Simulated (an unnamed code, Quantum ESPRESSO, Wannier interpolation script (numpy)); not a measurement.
# CaIn: intrinsic spin Hall effect

How well does CaIn turn a charge current into a spin current?

Method: PBE, plane waves, spinors with spin–orbit coupling; Wannier interpolation on the unnamed code's states.

## 1. Set-up

It takes space group Pm-3m (No. 221, cubic). Conventional cell: a = 3.843 Å, b = 3.843 Å, c = 3.843 Å, α = 90.00°, β = 90.00°, γ = 90.00°. Ca has 8 In at 3.33 Å nearest. Nearest to In lie 8 Ca at 3.33 Å. Farther neighbours are not listed.

The cell is taken from the Materials Project. The cell comes from a database of computed structures and need not be a phase that has been made.

## 2. SCF on spinors

Without spin–orbit coupling the spin Hall conductivity of a non-magnetic crystal vanishes, so the run uses two-component states. It also sets the energy scale for the windows of the Wannier step. A path through the zone is solved too, as a test for the model.

File input.yaml:

```yaml
crystal:
  lattice:
    - [3.84336532, 0.0, 0.0]
    - [0.0, 3.84336532, 0.0]
    - [0.0, 0.0, 3.84336532]
  atoms:
    - { symbol: Ca, position: [0.0, 0.0, 0.0] }
    - { symbol: In, position: [0.5, 0.5, 0.5] }
kpoints:
  mp_grid: { grid: [6, 6, 6] }
  band_path:
    path:
      - [0.0, 0.0, 0.0]
      - [0.0, 0.5, 0.0]
      - [0.5, 0.5, 0.0]
      - [0.0, 0.0, 0.0]
      - [0.5, 0.5, 0.5]
      - [0.0, 0.5, 0.0]
    npoints: 15
scf:
  occupations: { method: fermi_dirac, width: 0.05 }
  n_extra_bands: 23
  max_iter: 120
  lower_state_search: "off"
hamiltonian:
  xc: pbe
  pseudopotentials: { kind: paw_fr, paw: { folder: soft_1 } }
magnetization:
  noncollinear: true
  spin_orbit: true
output:
  write_bands: true
  eigenvalues: true
checkpoint:
  write: ck
```

Command:

```sh
$ dft run input.yaml --threads 4 --pin off --max-ram 9216MiB --backend cpu --events-out ev --progress --plain --runs-dir out
```

Numbers of over 12 decimals in the logs are rounded to 6 here.

Log:

```text
scf.n_extra_bands = 23 over 23 filled bands (N_el = 23.0): the run solves 46 bands
Engine: dft, aarch64-unknown-linux-gnu
Pseudopotentials: kind: paw_fr
Pseudopotential: Ca, paw, valence charge 10, recommended cutoff 420 eV (normal), soft_1/Ca.paw
Pseudopotential: In, paw, valence charge 13, recommended cutoff 420 eV (normal), soft_1/In.paw
Functional definition: PBE
  parameter kappa = 0.804
  parameter beta = 0.066725
  exchange = pbe_x(kappa = kappa, mu = beta*pi^2/3)
  correlation = pbe_c(beta = beta)
non-collinear run that drives no moment, with spin-orbit: no starting moment large enough to seed its density (crystal.atoms[].spin), no starting occupations that ask for one, no magnetisation constraint and no magnetic field, so the semilocal B_xc is pinned to zero
Crystal: 2 atoms, lattice volume = 56.772 Å³
Basis set: ecut = 420 eV, 1141 PW (Γ)
Bands: 46, of which v1, the nominal top of the filled ones, is band 23 counted from 1 (22 counted from 0)
Symmetry: 48 space group operations + 48 with time reversal
Magnetic group: BNS 221.93 (UNI 1595), of the structure as read, at distance tolerance 3.8e-5 Å
k-points: 20 of 216
Projection manifold: j_resolved (fully-relativistic pseudo-atomic orbitals)
Non-local potential: Ca, projectors of the file, resolved by j, l = 0: 3, l = 1: 4, l = 2: 4
Non-local potential: In, projectors of the file, resolved by j, l = 0: 2, l = 1: 4, l = 2: 4, l = 3: 2
PAW form: soft (Blöchl's): semilocal exchange-correlation on the pseudo side does not see the compensation charge
PAW one-centre angular grid: Ca, 110 points (default); XC on 64 Gauss nodes
PAW one-centre angular grid: In, 590 points (default); XC on 64 Gauss nodes
Initial density: superposition of atomic densities (chi_scale 0.1, normalization cell, long waves kept (reshape's long-wave potential 0.00 eV rms))
Initial wavefunctions: pseudopotential atomic-orbital guess
Functional: x = pbe(κ = 0.804, μ = 0.219515), c = pbe(β = 0.066725)
SCF iter   1: F=—  HF=-7418.404611 eV  |F-HF|=—  |Δ(HF+E_count)|=         —  Δρ=3.99e-2  dr2=1.82e0  dr2_m=0.00e0 (ungated)  ethr=3.10e-3  |M|=0.00e0 ∫|m|=0.00e0 μB  |m|>n=0.0e0 m-floor=0.0e0 τ_xc=0.0e0  β_m=0.30  ⟨swp⟩=7.6  Hψ=2545  notcnv=0  defer=144
preconditioner: auto → Kerker (q_TF=auto, 2.347 Å⁻¹)  [metal: Δε(μ)=0.044 eV  Ē_g=14.566 eV  σ=0.050 eV  W_gap=0.22  n_scr=18 (ndim 8)  ℏωp=19.1 eV  f_vac=0.000  D(μ)=1.52/eV (n_scr^D=6)]
spin=Noncollinear: Kerker preconditioning applied to the charge; magnetization (m_x, m_y, m_z) channels mix plain (no charge-response kernel on spin).
SCF iter   2: F=—  HF=-7418.012582 eV  |F-HF|=—  |Δ(HF+E_count)|=   3.92e-1  Δρ=2.68e-2  dr2=8.82e-1  dr2_m=0.00e0 (ungated)  ethr=3.10e-3  |M|=0.00e0 ∫|m|=0.00e0 μB  |m|>n=0.0e0 m-floor=0.0e0 τ_xc=0.0e0  β_m=0.57  ⟨swp⟩=2.0  Hψ=630  notcnv=0  defer=260
SCF iter   3: F=—  HF=-7417.712083 eV  |F-HF|=—  |Δ(HF+E_count)|=   3.00e-1  Δρ=6.92e-3  dr2=3.94e-2  dr2_m=0.00e0 (ungated)  ethr=3.10e-3  |M|=0.00e0 ∫|m|=0.00e0 μB  |m|>n=0.0e0 m-floor=0.0e0 τ_xc=0.0e0  β_m=0.76  ⟨swp⟩=3.0  Hψ=650  notcnv=0  defer=262
SCF iter   4: F=—  HF=-7417.697493 eV  |F-HF|=—  |Δ(HF+E_count)|=   1.46e-2  Δρ=8.27e-4  dr2=3.99e-4  dr2_m=0.00e0 (ungated)  ethr=1.71e-4  |M|=0.00e0 ∫|m|=0.00e0 μB  |m|>n=0.0e0 m-floor=0.0e0 τ_xc=0.0e0  β_m=0.78  ⟨swp⟩=2.1  Hψ=607  notcnv=0  defer=298
SCF iter   5: F=—  HF=-7417.697547 eV  |F-HF|=—  |Δ(HF+E_count)|=   5.46e-5  Δρ=3.33e-4  dr2=3.75e-5  dr2_m=0.00e0 (ungated)  ethr=1.73e-6  |M|=0.00e0 ∫|m|=0.00e0 μB  |m|>n=0.0e0 m-floor=0.0e0 τ_xc=0.0e0  β_m=0.89  ⟨swp⟩=2.0  Hψ=372  notcnv=0  defer=298
SCF iter   6: F=—  HF=-7417.697592 eV  |F-HF|=—  |Δ(HF+E_count)|=   4.45e-5  Δρ=4.49e-5  dr2=7.61e-7  dr2_m=0.00e0 (ungated)  ethr=1.63e-7  |M|=0.00e0 ∫|m|=0.00e0 μB  |m|>n=0.0e0 m-floor=0.0e0 τ_xc=0.0e0  β_m=0.94  ⟨swp⟩=2.0  Hψ=569  notcnv=0  defer=298
SCF iter   7: F=-7417.697592 eV  HF=-7417.697592 eV  |F-HF|=1.97e-8  |Δ(HF+E_count)|=   5.66e-7  Δρ=1.01e-5  dr2=4.27e-8  dr2_m=0.00e0 (ungated)  ethr=4.35e-10  |M|=0.00e0 ∫|m|=0.00e0 μB  |m|>n=0.0e0 m-floor=0.0e0 τ_xc=0.0e0  ⟨swp⟩=10.9  Hψ=2384  notcnv=0
SCF 1 converged in 7 iterations: F = -7417.697592 eV  dr2 = 4.27e-8
  greatest PAW one-centre occupation: 0.995 electrons in one spin orbital (limit 2), on the Ca atom at site 0 (counted from 0), in its partial waves of l = 0
NSCF: frozen V_eff on 76 k-points
SCF converged after 7 iterations
Magnetization: |M| = 0.0000 μB,  M = (+0.0000, +0.0000, +0.0000) μB
Absolute magnetization: 0.0000 μB (∫|m|)
  site 0: m = (+0.0000, +0.0000, +0.0000) μB, |m| = 0.0000 μB  (R = 1.37 Å)
  site 1: m = (+0.0000, +0.0000, +0.0000) μB, |m| = 0.0000 μB  (R = 1.37 Å)
Free energy (F): -7417.697592 eV
Harris-Foulkes:  -7417.697592 eV  (|F-HF|=1.97e-8)
Internal energy: -7417.684559 eV  (E = F + TS)
E sigma→0 (E₀):  -7417.691075 eV
Entropy (-TS):   -0.013034 eV (-6.517 meV/atom)
Fermi energy:    8.840022 eV
--- Per-component energies (eV) ---
  E_band       = -175.641674
  E_kinetic    = 471.882093
  E_local      = -1810.053815  (includes V_loc(G=0)·N_el)
  E_nonlocal   = 416.377538
  E_hartree    = 670.953046
  E_xc         = -271.559505
  E_vxc        = -248.999046  (∫ρ·V_xc dr)
  E_paw        = -5074.918551  (= ΣΔE_a)
  E_vpaw       = -346.752586  (= ΣTr[D̂ρ^β])
  E_aug_tail   = 0.000138  (compensation charges beyond the density's cutoff)
  E_ewald      = -1820.365503
  E_smearing   = -0.013034  (= −TS)
  E_closure    = 0.000000  (closes the sum)
  Σ components = -7417.697592   (vs F -7417.697592, Δ=0.00e0)
--- Band table (eV; the first three rows and the last of 20) ---
  k-point 0: bands = [... 19 lower, 1.2257, 9.8208, 9.8208, 9.8208, 9.8208, 11.2878, 11.2878, 11.7424, ... 19 higher]
  k-point 1: bands = [... 19 lower, 1.5219, 8.6643, 8.6643, 9.9305, 9.9305, 10.9946, 10.9946, 11.2096, ... 19 higher]
  k-point 2: bands = [... 19 lower, 2.3446, 6.5474, 6.5474, 10.1806, 10.1806, 10.4962, 10.4962, 10.6496, ... 19 higher]
  k-point 19: bands = [... 19 lower, 6.1615, 7.1034, 7.1034, 7.3482, 7.3482, 7.3482, 7.3482, 12.0644, ... 19 higher]
```

The job ended after 7.8 s (4 threads of Arm Neoverse V2, shared host; peak memory 0.58 GiB).

The column dr2 measures how far the density is from self-consistency, as an energy; F and HF (Harris–Foulkes) agree once it is small.

Read from the output:

```
Fermi energy : 8.840 eV
```

The run, held to time reversal, converged; its Fermi energy lies at 8.84 eV on this program's zero.

## 3. The Wannier set

The dense sums are done on a tight-binding model made from this coarse mesh. The frozen window covers the Fermi energy, where the model has to be best; the outer window reaches high to give the trial orbitals states to project on.

Trial orbitals: Ca 4s, Ca 4p, Ca 3d, In 5s and In 5p (26 spinor functions). The windows are counted from the Fermi energy of the run before: outer to 26.7 eV above it, frozen to 3.0 eV.

input.yaml, the sections that differ from step 2:

```yaml
kpoints:
  mp_grid: { grid: [6, 6, 6] }
checkpoint:
  read: ck
output:
  wannier:
    kmesh: [4, 4, 4]
    projections:
      - { species: Ca, l: s, shell: 4 }
      - { species: Ca, l: p, shell: 4 }
      - { species: Ca, l: d, shell: 3 }
      - { species: In, l: s, shell: 5 }
      - { species: In, l: p, shell: 5 }
    seedname: w
    disentanglement: { window: [1.08, 35.58], frozen_window: [1.08, 11.84] }
# crystal, scf, hamiltonian, magnetization: as in step 2
```

Log:

```text
Ca: the file doesn't list 3d, so it is added from the neutral free atom; the dataset's partial waves leave at most 6.5e-3 of an orbital's norm unspanned inside its sphere
Ca: the file doesn't list 4p, so it is added from the neutral free atom; the dataset's partial waves leave at most 2.8e-3 of an orbital's norm unspanned inside its sphere
[...]
Crystal: 2 atoms, lattice volume = 56.772 Å³
Basis set: ecut = 420 eV, 1141 PW (Γ)
Bands: 46, of which v1, the nominal top of the filled ones, is band 23 counted from 1 (22 counted from 0)
Symmetry: 48 space group operations + 48 with time reversal
[...]
k-points: 20 of 216
Projection manifold: j_resolved (fully-relativistic pseudo-atomic orbitals)
[...]
Stability of the state it starts from, as read at its close in the noncollinear treatment: not read negative (Ritz values of 1 − χ₀K, real part plus size of imaginary part, from 0.94 to 1.3, by its mixing steps under the symmetry group of the SCF that read it)
[...]
iter 1 solved again at ethr=4.08e-7 eV; its pass at ethr=3.10e-3 eV (dr2=9.39e-5 eV) is discarded
SCF iter   1: F=—  HF=-7417.697592 eV  |F-HF|=—  |Δ(HF+E_count)|=         —  Δρ=1.00e-5  dr2=4.16e-8  dr2_m=0.00e0 (ungated)  ethr=4.08e-7  |M|=0.00e0 ∫|m|=0.00e0 μB  |m|>n=0.0e0 m-floor=0.0e0 τ_xc=0.0e0  β_m=0.30  ⟨swp⟩=5.8  Hψ=3854  notcnv=0  defer=6
eigensolver tolerance schedule: the retry pair's looser diagonalisation over-reported the residual by 2256.35 of it (diagonalisation noise at 0.42 of the residual, at the tolerance the schedule requests for it); recorded, not acted on — ethr = c·dr2/N_el stays at c = 1.0e-1
[...]
SCF iter   2: F=-7417.697592 eV  HF=-7417.697592 eV  |F-HF|=1.31e-8  |Δ(HF+E_count)|=   1.90e-7  Δρ=7.92e-6  dr2=2.83e-8  dr2_m=0.00e0 (ungated)  ethr=1.81e-10  |M|=0.00e0 ∫|m|=0.00e0 μB  |m|>n=0.0e0 m-floor=0.0e0 τ_xc=0.0e0  ⟨swp⟩=7.5  Hψ=1745  notcnv=0
SCF 1 converged in 2 iterations: F = -7417.697592 eV  dr2 = 2.83e-8
[...]
NSCF: frozen V_eff on 12 k-points
WARN: eigensolver did not converge in 6 slots of this pass, the one above among them; of largest residual over every band (k=11): 2 band(s) unlocked (lowest unlocked band 44, counted from 0; max residual 3.61e-3 eV among the unlocked bands, 3.61e-3 eV over every band); of lowest unlocked band (k=0): band 42
the Wannier pass solved 12 of the 64 points of its mesh, and has the states at the others by symmetry: states obtained by the crystal's operations at points that were solved too leave a residual of 2.92e-13 eV (read by the count's bands and the next), within 5.56e-6 eV
[...]
SCF converged after 2 iterations
Magnetization: |M| = 0.0000 μB,  M = (+0.0000, +0.0000, +0.0000) μB
Absolute magnetization: 0.0000 μB (∫|m|)
  site 0: m = (+0.0000, +0.0000, +0.0000) μB, |m| = 0.0000 μB  (R = 1.37 Å)
  site 1: m = (+0.0000, +0.0000, +0.0000) μB, |m| = 0.0000 μB  (R = 1.37 Å)
Free energy (F): -7417.697592 eV
[...]
Internal energy: -7417.684559 eV  (E = F + TS)
E sigma→0 (E₀):  -7417.691075 eV
Entropy (-TS):   -0.013034 eV (-6.517 meV/atom)
Fermi energy:    8.840029 eV
[...]
--- Band table (eV; the first three rows and the last of 20) ---
  k-point 0: bands = [... 19 lower, 1.2257, 9.8208, 9.8208, 9.8208, 9.8208, 11.2878, 11.2878, 11.7424, ... 19 higher]
  k-point 1: bands = [... 19 lower, 1.5219, 8.6643, 8.6643, 9.9305, 9.9305, 10.9946, 10.9946, 11.2096, ... 19 higher]
  k-point 2: bands = [... 19 lower, 2.3446, 6.5474, 6.5474, 10.1806, 10.1806, 10.4962, 10.4962, 10.6496, ... 19 higher]
  k-point 19: bands = [... 19 lower, 6.1615, 7.1034, 7.1034, 7.3482, 7.3482, 7.3482, 7.3482, 12.0644, ... 19 higher]
```

The job ended after 13 s (4 threads; peak memory 0.73 GiB; 46 s of CPU time).

The run warns that some states missed the solver's threshold; the test on the path below shows whether that reached the model.

The run wrote the overlaps, projections and energies for the next step.

## 4. Berry-phase sums

The spin Berry curvature peaks sharply where spin–orbit coupling splits states near the Fermi energy, so the sum is repeated on finer meshes, and a temperature smooths the occupation step.

A script picks the subspace from the projections, lowers the spread by a short descent, and takes spin and orbital operators from the orthonormalised projections. Pairs of states closer than 0.02 eV are damped in the spin and orbital sums (the key broadening serves the optics alone). Meshes are rounded to multiples of the Wannier mesh, and the results are averaged over the point group, which imposes its zeros and equalities. The tops of the windows are set anew from the energies on the Wannier mesh. The key l_leaves_out drops the listed p shells from the orbital operator. 

File berry.in:

```
seed = w
model = projections
fermi_energy = 8.84002
temperature = 300
threads = 4
electrons = 5
meshes = 24 24 24  56 56 56  80 80 80
reduce_mesh = true
outer_window = 1.08 32.79
frozen_window = 1.08 11.84
subspace_iterations = 15
spread_steps = 150
start = atomic
l_leaves_out = 2  # p shells of the metals
broadening = 0.2
bands_file = bands.tsv
path = 0 0 0  0 0.5 0  0.5 0.5 0  0 0 0  0.5 0.5 0.5  0 0.5 0
check_window = 1.5
```

Command:

```sh
$ python berry.py berry.in
```

Log:

```text
Wannier interpolation of Berry-phase quantities

 bands 80, functions 26, k-points 64 (4 4 4), neighbours 6
 states in the outer window: 50 to 58; frozen: 8 to 12
 subspace: Omega_I = 33.2959 A^2 after 15 iterations; least singular value of the projections 1.27e-01; spread descent 30 steps; share on the trial orbitals 0.9853
 total spread 55.4919 A^2
   n      centre (A)                     spread (A^2)
   1    0.0000    0.0000    0.0000     2.3626
   2    0.0000    0.0000    0.0000     2.3626
   3    0.0000    0.0000    0.0000     3.0291
   4    0.0000    0.0000    0.0000     3.0291
   5    0.0000    0.0000    0.0000     3.0291
   6    0.0000    0.0000    0.0000     3.0291
[...]
sums are averaged over 96 operations of the point group (48 with time reversal)
 Fermi level of the model for 5 electrons at 300 K: 8.6174 eV (-223 meV from the typed one)

 bands on the path within 1.5 eV of the Fermi level: miss against the run's own, r.m.s. 25.8 meV, largest 76 meV (542 levels)
 model ready after 5 s

 anomalous Hall conductivity at the Fermi level (S/cm)
   mesh            T = 0: yz          zx          xy    |  T: yz          zx          xy       seconds   points summed
   24   24   24          0.0         0.0         0.0  |         0.0         0.0         0.0       4.5     13824
   56   56   56          0.0         0.0         0.0  |         0.0         0.0         0.0       2.4      7680
   80   80   80          0.0         0.0         0.0  |         0.0         0.0         0.0       5.6     18304
 mesh 24 24 24: spin Hall z:xy x:yz y:zx      24.6      24.6      24.6; orbital     538.6     538.6     538.6; Nernst   0.000   0.000   0.000
 mesh 56 56 56: spin Hall z:xy x:yz y:zx      57.0      57.0      57.0; orbital     547.5     547.5     547.5; Nernst   0.000   0.000   0.000
 mesh 80 80 80: spin Hall z:xy x:yz y:zx      48.5      48.5      48.5; orbital     540.9     540.9     540.9; Nernst   0.000   0.000   0.000
 largest part removed by the averaging on the shifted mesh 24 24 24 (noise of model and mesh): ahc 0, shc 25, ohc 20

 at the Fermi level, T = 300 K: states below 4.999, density of states 0.902 /eV a cell
[...]
plasma energies xx yy zz (eV):    6.193    6.193    6.193
[...]
spin Hall conductivity ((hbar/e) S/cm); rows current, columns field
   x         0.0        0.0        0.0
             0.0        0.0       48.5
             0.0      -48.5        0.0
   y         0.0        0.0      -48.5
             0.0        0.0        0.0
            48.5        0.0        0.0
   z         0.0       48.5        0.0
           -48.5        0.0        0.0
             0.0        0.0        0.0
 orbital (atom-centred) Hall conductivity ((hbar/e) S/cm); rows current, columns field
   x         0.0        0.0        0.0
             0.0        0.0      540.9
             0.0     -540.9        0.0
   y         0.0        0.0     -540.9
             0.0        0.0        0.0
           540.9        0.0        0.0
   z         0.0      540.9        0.0
          -540.9        0.0        0.0
             0.0        0.0        0.0
[...]
done after 17 s
```

Wall time 18 s (4 threads); peak memory 0.24 GiB; 57 s of CPU time.

Counting electrons on the dense mesh moves the Fermi energy by -223 meV from the typed one; the mesh and smearing of the self-consistent run and the miss of the model all enter. All sums of the script use the moved value.

The model follows the run's bands within 1.5 eV of the Fermi energy to 26 meV r.m.s. and 76 meV at worst, inside the 50 and 400 meV that were set as limits.

Wannier model against the run's bands. Electronic bands along the path, in eV, zero at the Fermi level of the self-consistent run; # counts the bands kept:

```csv
point,#3,#4,#5,#6,#7,#8,#9,#10
Γ,0.98,0.98,0.98,0.98,2.45,2.45,2.90,2.90
0.47 of the way,-1.03,-1.03,1.18,1.18,1.93,1.93,2.11,2.11
X,-3.54,-3.54,1.46,1.46,1.49,1.49,1.60,1.60
0.47 of the way,-2.91,-2.91,0.11,0.11,1.53,1.53,2.02,2.02
M,-1.64,-1.64,-1.48,-1.48,0.47,0.47,2.97,2.97
0.47 of the way,-1.08,-1.08,-0.76,-0.76,1.83,1.83,2.14,2.14
Γ,0.98,0.98,0.98,0.98,2.45,2.45,2.90,2.90
0.47 of the way,-0.47,-0.47,-0.31,-0.31,0.15,0.15,2.50,2.50
R,-1.74,-1.74,-1.49,-1.49,-1.49,-1.49,3.26,3.26
0.47 of the way,-2.15,-2.15,-0.51,-0.51,1.20,1.20,2.07,2.07
X,-3.54,-3.54,1.46,1.46,1.49,1.49,1.60,1.60
```

The same for DFT:

```csv
point,#3,#4,#5,#6,#7,#8,#9,#10
Γ,0.98,0.98,0.98,0.98,2.45,2.45,2.90,2.90
X,-3.54,-3.54,1.46,1.46,1.49,1.49,1.60,1.60
M,-1.64,-1.64,-1.48,-1.48,0.47,0.47,2.97,2.97
Γ,0.98,0.98,0.98,0.98,2.45,2.45,2.90,2.90
R,-1.74,-1.74,-1.49,-1.49,-1.49,-1.49,3.22,3.22
X,-3.54,-3.54,1.46,1.46,1.49,1.49,1.60,1.60
```

On the meshes from coarse to fine the spin Hall component z:xy at 300 K reads 25, 57 and 48 (hbar/e) S/cm. The last step changes it by about 18 %, so the sum is not converged.

T = 300 K, mesh [80, 80, 80]. Spin Hall conductivity, z:xy = x:yz = y:zx against shift of the Fermi energy, zero at the neutral filling:

```csv
shift of the Fermi energy (eV),"spin Hall conductivity, z:xy = x:yz = y:zx ((hbar/e) S/cm)"
-1.50,-60.1
-1.40,-116
-1.35,-102
-1.25,-51.6
-1.20,-11.4
-1.10,43.2
-1.00,68.6
-0.95,76
-0.85,85.6
-0.75,90.8
-0.70,92.3
-0.60,93.8
-0.55,93.7
-0.45,92.1
-0.35,88.8
-0.30,85.6
-0.20,77.6
-0.10,66.6
-0.05,57.4
0.00,48.5
0.05,37.8
0.10,25.2
0.20,0.9
0.30,-19.6
0.35,-25.1
0.45,-33.9
0.55,-40.7
0.60,-43
0.70,-46.6
0.75,-47.6
0.85,-48.2
0.95,-46.6
1.00,-44.5
1.10,-34.2
1.20,-12
1.25,-5.3
1.35,-3.4
1.40,-3.3
1.50,4.9
```

(Continued in part 2 of 2.)

[Logs and program files are shortened in this print: banners, set-up blocks, solver, clock and traceback lines can be left out without a mark of their own.]

[Logs are printed without paths, hosts, clocks, repeated set-up lines and the standing remarks that a program may print on its own settings, such as how far it seeks lower states.]

[Hosts, paths, dates, database ids (printed as entryN), source tags and the programs' standing remarks are cut or masked in the printed files.]

[Where a cell is said to come from a database of computed structures, the database is the Materials Project.]

[Lattice constants of own cells that a recipe calls measured were typed without a cited source.]

[This study's Quantum ESPRESSO runs used version 7.5.]
